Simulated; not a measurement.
# MgF2 (P4_2/mnm): Cu_i (void), q = +1, part 2 of 2

Wanted: the geometry of Cu_i (void) at charge +1 in MgF2 (P4_2/mnm), and the states that it brings. We take a cell of 72 host atoms with 1 Cu put in.

Plane-wave PAW DFT, PBEsol; relaxation and single points of a defect supercell at fixed charge in a uniform background.

So far: Starting point; Relaxing the atoms, PBEsol.

## Step 3: Single point

Level of this step: plane-wave PAW DFT, PBEsol; single point of a charged defect supercell on the structure relaxed with PBEsol; PAW set soft_1.

Defect states can disperse in a cell of this size, so the energy is taken again at a 2×2×2 shifted mesh, on the relaxed structure. This run also reports how far each state near the gap is spread.

The sampling is now a 2×2×2 shifted mesh.

Contents of qp1.point/input.yaml:

```yaml
crystal:
  checkpoint: "../qp1.relax.run"
  host: checkpoint
total_charge: 1
basis:
  ecutwfc: 420
  xc_grid: 2
hamiltonian:
  xc: pbesol
  pseudopotentials: { kind: paw, paw: { folder: soft_1 }, xc_functional: pbe }
kpoints:
  mp_grid: { grid: [2, 2, 2], shift: [0.5, 0.5, 0.5] }
scf:
  occupations: { method: fermi_dirac, width: 0.01 }
  max_iter: 80
output:
  forces: true
  eigenvalues: true
  charged_corrections:
    epsilon: [2.03, 2.03, 2.06]
    static_epsilon: [5.73, 5.73, 4.84]
    defect_position: [0.0, 0.25, 0.25]
  eigenstates: { localisation: true }
  populations: true
  band_densities: [{ bands: [v1, v1] }, { bands: [c1, c1] }]
  write_density: true
  write_potential: true
  volumetric_format: npy
  elf: true
checkpoint:
  read: "../qp1.relax.run"
  write: "../qp1.point.run"
  compress: false
  write_wavefunctions: false
  write_every: 100000
```

Launch:

```bash
$ dft run input.yaml --threads 4 --pin off --max-ram 7536MiB --backend cpu --events-out ev --progress --plain --runs-dir out
```

Numbers of over 12 decimals in the logs are rounded to 6 here.

The log of the run:

```text
[...]
crystal.checkpoint: the structure is that of <dir>, a `relax` run, at its step 8: its result, under pbesol at a charge of 1 e; 73 atoms read, 0 with a starting moment; crystal.structure_sha256 for this input is
[...]
Crystal: 73 atoms, lattice volume = 791.292 Å³
Basis set: ecut = 420 eV, 15483 PW (Γ), exchange–correlation on 128×128×128 points (8 copies of the dense FFT grid, shifted against one another)
Bands: 370, of which v1, the nominal top of the filled ones, is band 297 counted from 1 (296 counted from 0)
Symmetry: 1 space group operations
[...]
k-points: 4 of 8 (time reversal used)
[...]
Stability of the state it starts from, as read at its close in the unpolarized treatment: not read negative (Ritz values of 1 − χ₀K, real part plus size of imaginary part, from 0.98 to 1.5, by its mixing steps under no symmetry)
[...]
iter 1 solved again at ethr=5.29e-8 eV; its pass at ethr=3.10e-3 eV (dr2=3.14e-4 eV) is discarded
[...]
SCF iter   4: F=-91022.385743 eV  HF=-91022.385743 eV  |F-HF|=2.18e-9  |Δ(HF+E_count)|=   5.64e-8  Δρ=1.61e-6  dr2=9.96e-9  ethr=1.68e-11  ⟨swp⟩=7.0  Hψ=9010  notcnv=0
SCF 1 converged in 4 iterations: F = -91022.385743 eV  dr2 = 9.96e-9
[...]
SCF converged after 4 iterations
Free energy (F): -91022.385743 eV
[...]
Internal energy: -91022.385743 eV  (E = F + TS)
E sigma→0 (E₀):  -91022.385743 eV
Fermi energy:    7.771640 eV
[...]
--- Forces (eV/Å), atoms counted from 1 ---
  atom   1  Mg     0.00007864     0.00048347     0.00505942
  atom   2  Mg     0.00028497    -0.00428396    -0.00062624
  [... 2 atoms left out ...]
  atom   5  F     -0.00076595     0.00108939    -0.00021449
  atom   6  F     -0.00168197    -0.00631775     0.00327575
  [... 1 atom left out ...]
  atom   8  Mg     0.00014327    -0.00201178    -0.00042777
  [... 2 atoms left out ...]
  atom  11  F     -0.00664686     0.00568453     0.00011716
  [... 14 atoms left out ...]
  atom  26  Mg     0.00117337     0.00078679    -0.00108059
  [... 10 atoms left out ...]
  atom  37  Mg    -0.00213337     0.00166925     0.00464746
  [... 2 atoms left out ...]
  atom  40  F     -0.00010049     0.00416826     0.00186656
  [... 4 atoms left out ...]
  atom  45  F      0.00755722    -0.00385304    -0.00048415
  [... 27 atoms left out ...]
  atom  73  Cu     0.00061268     0.00046362     0.00018648
  max |Σ_I F_I| component: 5.29e-6 eV/Å
[...]
F Makov-Payne    = n/a  (the rows are of the electrons' constant alone; dft place-levels tells what screens the charge)
[...]
--- Band table (eV) ---
[...]
[... further k-points left out ...]
--- Löwdin populations: 73 sites ---
  site symbol       q [e]
     0     Mg      8.3463
     1     Mg      8.3423
  [... 2 atoms left out ...]
     4      F      7.7730
     5      F      7.7477
  [... 1 atom left out ...]
     7     Mg      8.3510
  [... 2 atoms left out ...]
    10      F      7.6838
  [... 14 atoms left out ...]
    25     Mg      8.3510
  [... 10 atoms left out ...]
    36     Mg      8.3463
  [... 2 atoms left out ...]
    39      F      7.7477
  [... 4 atoms left out ...]
    44      F      7.6838
  [... 27 atoms left out ...]
    72     Cu     18.3549
  spilling = 0.004245 (of n_electrons = 594.000000)
--- Band densities, each state counted as filled ---
  window                                       electrons  max residual (eV)  cut levels
  bands: [v1, v1]                               2.000000             1.2e-9           0
  bands: [c1, c1]                               2.000000             3.7e-5           0
```

Elapsed: 1.8 min, on 4 threads of Arm Neoverse V1, shared host; peak memory 4.8 GiB; 6.9 min of CPU time.

In the SCF lines HF is the Harris–Foulkes energy and dr2 the Hartree energy of the density residual, in eV; the loop may stop once dr2 is under the threshold and the program's other checks hold. Hψ counts applications of the Hamiltonian.

Under PBEsol at a 2×2×2 shifted mesh the largest force component on this structure is 0.01 eV/Å.

States next to the filling edge at the first k-point, on the run's own zero (eigenstates.tsv). The participation number counts the atoms that a state is spread over, of 73; bands count from 0.

```csv
spin,band,energy (eV),occupation,participation,largest share on,share
both,291,2.445,2.00,31.8,F34,0.06
both,292,5.116,2.00,1.2,Cu73,0.91
both,293,5.279,2.00,1.2,Cu73,0.92
both,294,5.375,2.00,1.2,Cu73,0.91
both,295,5.692,2.00,1.3,Cu73,0.89
both,296,6.208,2.00,1.5,Cu73,0.82
both,297,9.334,0.00,14.8,Cu73,0.21
both,298,10.518,0.00,47.1,Cu73,0.09
both,299,11.136,0.00,53.3,F6,0.04
both,300,11.165,0.00,58.1,F4,0.03
both,301,11.865,0.00,50.2,Cu73,0.04
```

Under PBEsol at the first k-point of a 2×2×2 shifted mesh, the highest filled state is spread over 1 of 73 atoms, and the lowest empty one, 3.13 eV above it, is spread over 15 of 73 atoms.

Löwdin populations of the atoms near the centre, and their excess over far atoms of the same element, which can also hold differences between inequivalent host sites (the log counts sites from 0):

```csv
atom,distance from the centre (Å),electrons,excess
Cu73,0.75,18.355,-
F40,1.89,7.748,-0.027
F6,1.90,7.748,-0.027
F11,2.03,7.684,-0.091
F45,2.03,7.684,-0.091
Mg37,2.57,8.346,0.004
Mg1,2.57,8.346,0.004
Mg8,2.69,8.351,0.009
```

Smooth density of the highest filled band in the ac plane at fractional y = 0.250, through the centre, with atoms of Mg and Cu within 0.45 Å of it.

Ten steps, logarithmic in the rise over the least value, from '_' (0.0 Å⁻³) to '@' (4.4 Å⁻³), each cell a mean:
```
____________________________________________________
____________________________________________________
____________________________________________________
____________________________________________________
____________________________________________________
____________________________________________________
____________________________________________________
____________________________________________________
____________________________________________________
____________________________________________________
____________________________________________________
____________________________________________________
..__________________________________________________
--..______________________________________________::
**::______________________________________________==
@@##::__________________________________________==%%
%%++..__________________________________________--##
==..______________________________________________--
::..______________________________________________..
____________________________________________________
____________________________________________________
____________________________________________________
____________________________________________________
____________________________________________________
```
Columns run along a (9.3 Å), rows up along c (9.2 Å). Atoms in or near the plane, at fractional coordinates: Mg at (0.26, 0.16), Mg at (0.26, 0.50), Mg at (0.25, 0.83), Mg at (0.74, 0.16), Mg at (0.74, 0.50), Mg at (0.75, 0.83), Cu at (0.00, 0.33).

Smooth density of the lowest empty band in the ac plane at fractional y = 0.250, through the centre, with atoms of Mg and Cu within 0.45 Å of it.

Ten steps, logarithmic in the rise over the least value, from '0' (0.00 Å⁻³) to '9' (0.53 Å⁻³), each cell a mean:
```
00000000000000000000000000
00000000000000000000000000
00000000000000000000000000
00000000000000000000000000
00000000000000000000000000
00000000000000000000000000
00000000000000000000000000
00000000000000000000000000
00000000000000000000000000
11000000000000000000000011
22111000000000000000011112
32222101000000000011012223
43332100000000000000123334
34433210000000000001123444
44542211000000000001123444
97542110000000000001113568
86542110000000000001113457
24442211000000000001123443
44433210000000000000123344
33332101000000000001022333
22221101000000000001012222
11111000000000000000001111
10000000000000000000000001
00000000000000000000000000
```
Columns run along a (9.3 Å), rows up along c (9.2 Å). Atoms in or near the plane, at fractional coordinates: Mg at (0.26, 0.16), Mg at (0.26, 0.50), Mg at (0.25, 0.83), Mg at (0.74, 0.16), Mg at (0.74, 0.50), Mg at (0.75, 0.83), Cu at (0.00, 0.33).

Electrostatic potential energy in the ac plane at fractional y = 0.250, through the centre, with atoms of Mg and Cu within 0.45 Å of it. With pseudopotentials it is smooth inside the atoms' cores, unlike the true potential.

Ten even steps from '0' (-74 eV) to '9' (11 eV), each cell a mean:
```
99999999999999999999999999
99999888999999999988899999
99998524799999999863379999
99997200589999999730058999
99998301689999999840158999
99998756899999999975689999
99999989999999999998999999
99999999999999999999999999
99999999999999999999999999
99999877899999999987899999
99998622589999999742489999
99998400389999999610169999
99998511489999999720279999
78999866899999999876789998
35899999999999999999999974
03699999999999999999999851
13799999999999999999999852
56899888899999999988899986
89998744689999999853589999
99998400389999999610179999
99998500389999999610279999
99999755799999999864689999
99999988999999999988999999
99999999999999999999999999
```
Columns run along a (9.3 Å; values clipped at the 3rd and 97th percentile), rows up along c (9.2 Å). Atoms in or near the plane, at fractional coordinates: Mg at (0.26, 0.16), Mg at (0.26, 0.50), Mg at (0.25, 0.83), Mg at (0.74, 0.16), Mg at (0.74, 0.50), Mg at (0.75, 0.83), Cu at (0.00, 0.33).

From the caveats of place-levels on the PBEsol run of this state at a 2×2×2 shifted mesh, each cut to its opening words:

- charge +1: it parts from the run at its places by a charge that spreads by about 2.2 Å along one vector (1.6 Å or more is wide), by its potential at epsilon [2.03, 2.03, [...]
- charge +1: its displacements don't fall off away from the defect: farther atoms stand 0.03 Å off the host's places

## Step 4: Summary of results

| Quantity | Value |
| --- | --- |
| charge | +1 |
| total moment | none, the run has no spin polarisation |
| energy gained in the first finished relaxation of this state as set up | 2.37 eV, from the start as set up |
| largest displacement from the places given at the start | 0.75 Å |
| neighbours of Cu73 | F 1.89, F 1.89, F 2.30, F 2.30, F 2.30, F 2.30 Å |
| highest filled state at the first k-point | spread over 1 of 73 atoms |
| lowest empty state at the first k-point | 3.13 eV above it, spread over 15 of 73 atoms |

**Reading.** At charge +1 the cell relaxes by 2.37 eV from its start (a figure that depends in part on that start) in its first finished relaxation; after the last one (PBEsol) atoms stand up to 0.75 Å from the places given at the start; at the first k-point the highest filled state is spread over 1 of 73 atoms and the lowest empty one lies 3.13 eV above it. place-levels (PBEsol) holds charge +1 at 0 μB, and puts (+2/+1) at 1.60 eV and (+1/0) at 5.83 eV above the valence top, with a gap of 6.89 eV. The energy fell by 2.367 eV from the randomly displaced start; against the sites as typed, Cu73 ends farthest off, by 0.75 Å, once the mean shift is taken out. Cu73 ends 0.75 Å from where it was put, so the defect's name tells the start alone. Against a neutral run at the same places, place-levels reads the difference in charge as wide (2.16 Å where it is widest against the cell, wide from 1.61 Å); the carrier so read can be that of either run. Keep in mind: PBEsol makes the gap too small and tends to spread out bound carriers.

[Logs are printed without paths, hosts, clocks, repeated set-up lines and the standing remarks that a program may print on its own settings, such as how far it seeks lower states.]

[Hosts, paths, dates, database ids (printed as entryN), source tags and the programs' standing remarks are cut or masked in the printed files.]

[A defect's name tells the site on which it was built; relaxed atoms can leave that site.]

[For some hosts the program warned that the k-mesh of the response run may be too coarse for force constants and the static dielectric constant; such warnings are not shown here.]
